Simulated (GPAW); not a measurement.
# Core-hole calculation of the C K edge in Mn3ZnC (Pm-3m), part 2 of 2

Aim: the near-edge shape at the C K edge of Mn3ZnC (Pm-3m), and what the core hole does to it.

GPAW 26.7.0; X-ray absorption from dipole matrix elements to empty bands, plane-wave PAW LDA.

So far. Step 2 (Ground state of the crystal): The mesh shows no gap, so the system is treated as a metal and the core electron is put at the Fermi level (neutral cell). Step 3 (Spectrum without a core hole, C atom 5): Main maxima below 24 eV (height): 2.7 eV (1.45), 5.1 eV (1.71), 9.6 eV (1.44), 17.0 eV (1.43) and 23.7 eV (0.62). A K edge sees empty p states; the first features are C p mixed into the empty d states of the Mn neighbours, and the broad ones above probably into the cations' higher empty bands.

## 5. Spectrum with XCH, C atom 5

The holes are 5.5 Å apart. In GPAW the data set carries the hole's charge, so charge=0 means a charged cell and charge=-1 a neutral one. The excited electron is kept in the cell, where it fills the lowest empty states and screens the hole. After the field has converged, empty bands are computed with the density fixed and the dipole matrix elements are summed.

Contents of xas.py:

```python
import numpy as np
from ase import Atoms
from ase.parallel import parprint, paropen
from gpaw import GPAW, PW, FermiDirac, Mixer, MixerDif, setup_paths
from gpaw.test import gen
setup_paths.insert(0, '.')
gen('C', name='fch1s', xcname='LDA', corehole=(1, 0, 1), write_xml=True)
from gpaw.mpi import world
world.barrier()

atoms = Atoms('Zn2Mn6C2',
    cell=[[3.875537, 0, 3.875537],
     [0, 3.875537, 3.875537],
     [0, -3.875537, 3.875537]],
    scaled_positions=[[0, 0, 0],
     [0, 0.5, 0.5],
     [0.5, 0, 0],
     [0.5, 0.5, 0.5],
     [0.5, 0, 0.5],
     [0.5, 0.5, 0],
     [0, 0.5, 0],
     [0, 0, 0.5],
     [0.5, 0.25, 0.75],
     [0.5, 0.75, 0.25]],
    magmoms=[0.0, 0.0, 4.0, 4.0, 4.0, 4.0, 4.0, 4.0, 0.0, 0.0],
    pbc=True)
atoms.calc = calc = GPAW(legacy_gpaw=True, mode=PW(430, force_complex_dtype=True), xc='LDA', setups={8: 'fch1s'},
    kpts={'size': (6, 6, 6), 'gamma': True}, occupations=FermiDirac(0.1),
    charge=-1, mixer=MixerDif(0.05, 8, 50), maxiter=150,
    convergence={'density': 0.0001, 'eigenstates': 1e-6}, txt='scf.txt')
energy = atoms.get_potential_energy() + calc.get_reference_energy()
ef = calc.get_fermi_level()
out = dict(energy=energy, fermi=ef, forces=atoms.get_forces().tolist(), magmoms=atoms.get_magnetic_moments().tolist())
parprint(f'all-electron energy {energy:.4f} eV, Fermi level {ef:.4f} eV')
ev = np.array([[calc.get_eigenvalues(k, s) for k in range(len(calc.get_ibz_k_points()))] for s in range(calc.get_number_of_spins())])
out['homo'], out['lumo'], out['counts'] = ev[ev < ef].max(), ev[ev > ef].min(), sorted(set((ev < ef).sum((0, 2)).tolist()))
out['filled'] = (ev[:, 0] < ef).sum(1).tolist()

from ase.units import Ha
from gpaw.xas import dipole_matrix_elements
nb = int(calc.get_number_of_electrons() / 2) + 102
top, nb = nb, nb + 8 + nb // 12
nscf = calc.fixed_density(kpts={'size': (8, 8, 8), 'gamma': True}, nbands=nb,
    convergence={'bands': top, 'eigenstates': 1e-5}, maxiter=60, txt='nscf.txt')
cell = atoms.cell.array
ops = [cell.T @ U.T @ np.linalg.inv(cell.T) for U in nscf.wfs.kd.symmetry.op_scc]
E = np.arange(-6, 34, 0.1)
fwhm = np.interp(E, [4, 25], [0.9, 3.5])
Y, X, zero, highest = 0, 0, 1e9, 1e9
for spin in range(nscf.get_number_of_spins()):
    wfs = nscf.wfs
    A = dipole_matrix_elements(wfs.setups[8])
    eps = np.zeros((wfs.kd.nibzkpts, nb))
    d = np.zeros((3, A.shape[1], wfs.kd.nibzkpts, nb), complex)
    for kpt in wfs.kpt_u:
        if kpt.s == spin and 8 in kpt.P_ani:
            eps[kpt.k] = kpt.eps_n * Ha
            d[:, :, kpt.k] = (kpt.weight * wfs.nspins / 2) ** 0.5 * np.inner(A, kpt.P_ani[8])
    world.sum(eps)
    world.sum(d)
    T = np.einsum('amkn,bmkn->abkn', d, d.conj()).real
    T = sum(np.einsum('ai,ijkn,bj->abkn', R, T, R) for R in ops) / len(ops)
    empty = eps > ef
    zero, highest = min(zero, eps[empty].min()), min(highest, eps[:, top - 1].min())
    lines = [(eps, T, empty)] if spin == 0 else lines + [(eps, T, empty)]
for eps, T, empty in lines:
    f = np.einsum('aakn->akn', T).reshape(3, -1)
    x = eps.ravel() - zero
    w = np.interp(x, E, fwhm) / 2.35482
    g = np.exp(-0.5 * ((E[:, None] - x) / w) ** 2) / (w * (2 * np.pi) ** 0.5)
    Y = Y + (f * empty.ravel()) @ g.T
    X = X + (f * ~empty.ravel()) @ g.T
out.update(E=E.round(2).tolist(), xas=Y.tolist(), xes=X.tolist(), zero=zero, valid=highest - zero, nk=len(eps), nb=nb)
for i in range(0, len(E), 10):
    parprint(f'{E[i]:7.2f}', *(f'{v:10.3e}' for v in Y[:, i]))
import json
with paropen('out.json', 'w') as f:
    json.dump(out, f)
```

Command:

```console
> OMP_NUM_THREADS=1 mpirun -n 2 gpaw python xas.py
```

Numbers of over 12 decimals in the logs are rounded to 6 here.

The program printed:

```text
Input parameters:
  charge: -1
  convergence: {density: 0.0001,
                eigenstates: 1e-06}
  kpts: {gamma: True,
         size: (6, 6, 6)}
  maxiter: 150
  mixer: {backend: pulay,
          beta: 0.05,
          method: difference,
          nmaxold: 8,
          weight: 50}
  mode: {ecut: 430.0,
         force_complex_dtype: True,
         name: pw}
  occupations: {fixmagmom: False,
                name: fermi-dirac,
                width: 0.1}
  setups: {8: fch1s}

Initialize ...

[... PAW data sets ...]

Reference energy: -288044.749328  # eV

Spin-polarized calculation.
Initial magnetic moment: 24.000000

[... convergence settings ...]
Symmetries present (total): 24
  [... symmetry matrices ...]

216 k-points: 6 x 6 x 6 Monkhorst-Pack grid + [1/12,1/12,1/12]
16 k-points in the irreducible part of the Brillouin zone
       k-points in crystal coordinates                weights
   0:     0.00000000    0.00000000    0.00000000          1/216
   1:     0.16666667    0.16666667    0.00000000          8/216
   2:     0.16666667    0.16666667    0.16666667          6/216
   3:     0.33333333    0.16666667    0.16666667         12/216
   4:     0.33333333    0.33333333   -0.33333333         12/216
   5:     0.33333333    0.33333333    0.00000000          8/216
   6:     0.33333333    0.33333333    0.16666667         24/216
   7:     0.33333333    0.33333333    0.33333333          6/216
   8:     0.50000000    0.33333333   -0.33333333         12/216
   9:     0.50000000    0.33333333   -0.16666667         24/216
          ...
  15:     0.50000000    0.50000000    0.50000000          3/216

Wave functions: Plane wave expansion
  Cutoff energy: 430.000 eV
  Number of coefficients (min, max): 2335, 2397
  Pulay-stress correction: 0.000000 eV/Ang^3 (de/decut=0.000000)
  Using FFTW library
  Wavefunction extrapolation:
    Improved wavefunction reuse through dual PAW basis

Occupation numbers: Fermi-Dirac:
  width: 0.1000  # eV

Eigensolver
   Davidson(niter=2)

Densities:
  Coarse grid: 27*27*27 grid
  Fine grid: 54*54*54 grid
  Total Charge: 0.000000

Density mixing:
  Method: difference
  Backend: pulay
  Linear mixing parameter: 0.05
  old densities: 8
  Width of damping distribution: 1.1
  Damping of long wavelength oscillations: 50

[... Hamiltonian set-up ...]
Number of atoms: 10
Number of atomic orbitals: 104
Number of bands in calculation: 93
Number of valence electrons: 123
Bands to converge: occupied

... initialized

Initializing position-dependent things.

Density initialized from atomic densities
Creating initial wave functions:
  93 bands from LCAO basis set

               C
             Mn
            C  Mn
         Zn
          Mn
            Mn
             Mn
       Mn
         Zn

Atomic positions and initial magnetic moments

Positions:
   0 Zn     0.000000    0.000000    0.000000    ( 0.0000,  0.0000,  0.0000)
   1 Zn     0.000000    0.000000    3.875537    ( 0.0000,  0.0000,  0.0000)
   2 Mn     1.937769    0.000000    1.937769    ( 0.0000,  0.0000,  4.0000)
   3 Mn     1.937769    0.000000    5.813306    ( 0.0000,  0.0000,  4.0000)
   4 Mn     1.937769   -1.937769    3.875537    ( 0.0000,  0.0000,  4.0000)
   5 Mn     1.937769    1.937769    3.875537    ( 0.0000,  0.0000,  4.0000)
   6 Mn     0.000000    1.937769    1.937769    ( 0.0000,  0.0000,  4.0000)
   7 Mn     0.000000   -1.937769    1.937769    ( 0.0000,  0.0000,  4.0000)
   8 C      1.937769   -1.937769    5.813306    ( 0.0000,  0.0000,  0.0000)
   9 C      1.937769    1.937769    5.813306    ( 0.0000,  0.0000,  0.0000)

Unit cell:
           periodic     x           y           z      points  spacing
  1. axis:    yes    3.875537    0.000000    3.875537    27     0.1435
  2. axis:    yes    0.000000    3.875537    3.875537    27     0.1657
  3. axis:    yes    0.000000   -3.875537    3.875537    27     0.1657

[...]
iter:  19  -110.613981c  -7.27c -3.36    +10.4443
iter:  20  -110.614080c  -7.08c -3.38    +10.4454
iter:  21  -110.613672c  -5.72  -3.35    +10.4448
iter:  22  -110.614011c  -6.12c -3.39    +10.4453
iter:  23  -110.613170c  -5.70  -3.34    +10.4454
iter:  24  -110.613237c  -6.33c -3.59    +10.4455
iter:  25  -110.613469c  -6.02c -3.54    +10.4537
iter:  26  -110.612847c  -5.37  -3.46    +10.4576
iter:  27  -110.613029c  -5.34  -4.07c   +10.4500
iter:  28  -110.612748c  -6.00c -3.82    +10.4375
iter:  29  -110.612804c  -6.59c -4.18c   +10.4702

Converged after 29 iterations.

Dipole moment: (0.000000, -0.011102, 0.000000) |e|*Ang

Total magnetic moment: (0.000000, 0.000000, 10.470206)
Local magnetic moments:
   0 Zn ( 0.000000,  0.000000, -0.054539)
   1 Zn ( 0.000000,  0.000000, -0.054539)
   2 Mn ( 0.000000,  0.000000,  1.770428)
   3 Mn ( 0.000000,  0.000000,  1.770428)
   4 Mn ( 0.000000,  0.000000,  1.770428)
   5 Mn ( 0.000000,  0.000000,  1.770428)
   6 Mn ( 0.000000,  0.000000,  1.770428)
   7 Mn ( 0.000000,  0.000000,  1.770428)
   8 C  ( 0.000000,  0.000000, -0.275135)
   9 C  ( 0.000000,  0.000000, -0.073018)

Energy contributions relative to reference atoms: (reference = -288044.749328)

Kinetic:         +3.857592
Potential:       -9.601088
External:        +0.000000
XC:            -105.619985
Entropy (-ST):   -0.361521
Local:           +0.931438
SIC:             +0.000000
--------------------------
Free energy:   -110.793565
Extrapolated:  -110.612804

Spin contamination: 1.956942 electrons
Showing only first 2 kpts
                      Up                     Down
 Kpt  Band  Eigenvalues  Occupancy  Eigenvalues  Occupancy
  0    59      7.31357    0.99986      8.97412    0.00044
  0    60      7.31357    0.99986      9.17634    0.00006
  0    61      7.36885    0.99976      9.17634    0.00006
  0    62      7.36885    0.99976      9.17634    0.00006

  1    59      7.27006    0.99991      8.90588    0.00087
  1    60      7.27007    0.99991      8.90588    0.00087
  1    61      7.46201    0.99939      9.19031    0.00005
  1    62      7.46201    0.99939      9.19031    0.00005

Fermi level: 8.20176

No gap
No difference between direct/indirect transitions

Forces in eV/Ang:
  0 Zn    0.00000    0.00000    0.00000
  1 Zn   -0.00000    0.00000    0.00000
  2 Mn   -0.00000    0.13600   -0.00000
  3 Mn    0.00000   -0.13600    0.00000
  4 Mn    0.00000   -0.00000    0.13600
  5 Mn    0.00000   -0.00000   -0.13600
  6 Mn    0.13600    0.00000    0.00000
  7 Mn   -0.13600    0.00000    0.00000
  8 C    -0.00000    0.00000   -0.00000
  9 C    -0.00000    0.00000   -0.00000
Scalar-relativistic atomic LDA calculation for C (Carbon, Z=6)
Core hole in 1s state (1s occupation: 1.0)
300 radial gridpoints.
|------------------------------------------------|
|------------------------------------------------|
[... the atom generator's iteration count ...]

Energy contributions:
-------------------------
Kinetic:      +26.191319
XC:            -3.250568
Potential:    -49.301465
-------------------------
Total:        -26.360713

state      eigenvalue         ekin         rmax
-----------------------------------------------
1s^1.0 :   -12.242791    17.075241        0.169
2s^2.0 :    -1.088966     2.357774        1.067
2p^2.0 :    -0.788324     2.200265        0.916
-----------------------------------------------
(units: Bohr and Hartree)

Generating PAW setup
Kinetic energy of the core from tauc = 17.083225
Cutoffs:
rc(s)=1.200
rc(p)=1.200
rc(d)=1.200
rc(vbar)=1.080
rc(comp)=1.200
rc(nct)=1.200

Kinetic energy of the core states: 17.075241
Charge: 1.0
Core electrons: 1.0
Valence electrons: 4.0
Pseudo-core charge: 0.009839
Shape function alpha=6.944
Pseudo-electron charge 3.948111
state    eigenvalue         norm
--------------------------------
2s(2) :    -1.088966     1.079442
*s    :    -0.088966
2p(2) :    -0.788324     0.889693
*p    :     0.211676
*d    :     0.000000
--------------------------------

Diagonalizing with gridspacing h=0.050

state   all-electron     PAW
-------------------------------
2s:      -1.088966    -1.089850
2p:      -0.788324    -0.789871
*d:                   -0.068511
*f:                   -0.014334
-------------------------------
all-electron energy -288155.3621 eV, Fermi level 8.2018 eV
  -6.00  2.424e-59  2.424e-59  2.424e-59
  -5.00  5.888e-43  5.888e-43  5.888e-43
  -4.00  1.572e-29  1.572e-29  1.572e-29
  -3.00  4.727e-19  4.727e-19  4.727e-19
  -2.00  1.685e-11  1.685e-11  1.685e-11
  -1.00  8.312e-07  8.312e-07  8.312e-07
  -0.00  1.594e-04  1.594e-04  1.594e-04
[...]
31.00  2.596e-04  2.596e-04  2.596e-04
  32.00  2.514e-04  2.514e-04  2.514e-04
  33.00  2.584e-04  2.584e-04  2.584e-04
```

It took 8.5 min on 2 MPI ranks of Arm Neoverse V2, shared host; peak memory 0.81 GiB; 17 min of CPU time.

The C K spectrum, C atom 5, excited-electron core hole (neutral cell) (energy from the lowest empty level; intensity scaled to a mean of 1 over the first 20 eV):

```csv
E (eV),intensity
-2.0,0.00
-1.5,0.00
-1.0,0.00
-0.5,0.04
0.0,0.32
0.5,1.02
1.0,1.43
1.5,1.66
2.0,2.10
2.5,1.90
3.0,1.41
3.5,1.28
4.0,1.49
4.5,1.71
5.0,1.54
5.5,1.12
6.0,0.76
6.5,0.60
7.0,0.57
7.5,0.66
8.0,0.89
8.5,1.21
9.0,1.39
9.5,1.26
10.0,0.94
10.5,0.65
11.0,0.49
11.5,0.43
12.0,0.43
12.5,0.44
13.0,0.49
13.5,0.57
14.0,0.71
14.5,0.90
15.0,1.11
15.5,1.29
16.0,1.38
16.5,1.34
17.0,1.18
17.5,0.95
18.0,0.72
18.5,0.55
19.0,0.45
19.5,0.41
20.0,0.41
20.5,0.43
21.0,0.45
21.5,0.48
22.0,0.52
22.5,0.55
23.0,0.57
23.5,0.58
24.0,0.57
24.5,0.54
25.0,0.51
25.5,0.49
26.0,0.49
26.5,0.51
27.0,0.55
27.5,0.59
28.0,0.63
28.5,0.65
29.0,0.64
29.5,0.62
30.0,0.58
30.5,0.54
31.0,0.52
31.5,0.51
32.0,0.50
```

Main maxima below 24 eV (height): 2.1 eV (2.14), 4.5 eV (1.71), 9.0 eV (1.39), 16.1 eV (1.38) and 23.4 eV (0.58). 

The total-energy difference is 279.30 eV.

## 6. What the core hole does

Both curves are counted from their own zero, so only the shift of weight within the empty states shows.

```csv
E (eV),no hole,XCH
-2.0,0.00,0.00
-1.0,0.00,0.00
0.0,0.25,0.32
1.0,0.84,1.43
2.0,1.07,2.10
3.0,1.40,1.41
4.0,1.28,1.49
5.0,1.70,1.54
6.0,1.23,0.76
7.0,0.75,0.57
8.0,0.80,0.89
9.0,1.30,1.39
10.0,1.35,0.94
11.0,0.81,0.49
12.0,0.46,0.43
13.0,0.46,0.49
14.0,0.56,0.71
15.0,0.82,1.11
16.0,1.21,1.38
17.0,1.43,1.18
18.0,1.22,0.72
19.0,0.80,0.45
20.0,0.56,0.41
21.0,0.52,0.45
22.0,0.56,0.52
23.0,0.61,0.57
24.0,0.62,0.57
25.0,0.58,0.51
26.0,0.52,0.49
27.0,0.49,0.55
28.0,0.55,0.63
29.0,0.64,0.64
30.0,0.67,0.58
31.0,0.62,0.52
32.0,0.56,0.50
```

With each curve scaled to its own mean, the area from −2 to 6 eV with the hole is 8.7 against 7.2, and the centre of weight from −1 to 20 eV moves by -1.0 eV: the hole pulls the absorber's empty states down.

## 7. Outcome

| Quantity | Value |
| --- | --- |
| absorber and edge | C K, atom 5 of the ground-state input (counted from 1) |
| surroundings | 6 Mn at 1.94 Å (octahedral, site symmetry m-3m) |
| highest intensity below 16 eV | 2.1 eV above the zero, height 2.14 |
| photon energy of the zero (spin-polarised hole, raw) | 279.3 eV (LDA puts this hole about 3 eV below PBE, itself good to a few eV) |

The C K edge of atom 5, with 6 Mn at 1.94 Å (octahedral, site symmetry m-3m), has its highest intensity of the first 16 eV at 2.1 eV above the zero, near 281 eV in photon energy (LDA puts this hole about 3 eV below PBE, itself good to a few eV), 2.1 times the mean level of the first 20 eV (Gaussian full width 0.9 eV up to 4 eV, rising linearly to 3.5 eV at 25 eV). With each curve scaled to its own mean, the area from −2 to 6 eV with the hole is 8.7 against 7.2, and the centre of weight from −1 to 20 eV moves by -1.0 eV: the hole pulls the absorber's empty states down. The hole lies in one spin channel, while the script sums the empty states of both and takes the lower zero; where the two channels are split, this blurs and shifts the curve. The spins start ferromagnetically in a simple order, which needn't be the measured one; gap and edge can depend on it. The holes are only 5.5 Å apart, so the shape is probably not converged with cell size; no larger cell was run here. The structure is a computed Materials Project entry and may be a hypothetical form.

[Banner, clock and machine lines of the logs are left out without a mark of their own.]

[Logs are printed without paths, hosts, clocks, repeated set-up lines and the standing remarks that a program may print on its own settings, such as how far it seeks lower states.]

[Hosts, paths, dates, database ids (printed as entryN), source tags and the programs' standing remarks are cut or masked in the printed files.]

[Lists of maxima count a maximum above −3 eV only where it reaches 4 % of the highest in the window and stands out from its surroundings by 2 % of it (1.5 % where it reaches 55 %); shoulders and weaker maxima are passed over, and of the rest the first, up to two pre-edge ones and the few strongest are named.]
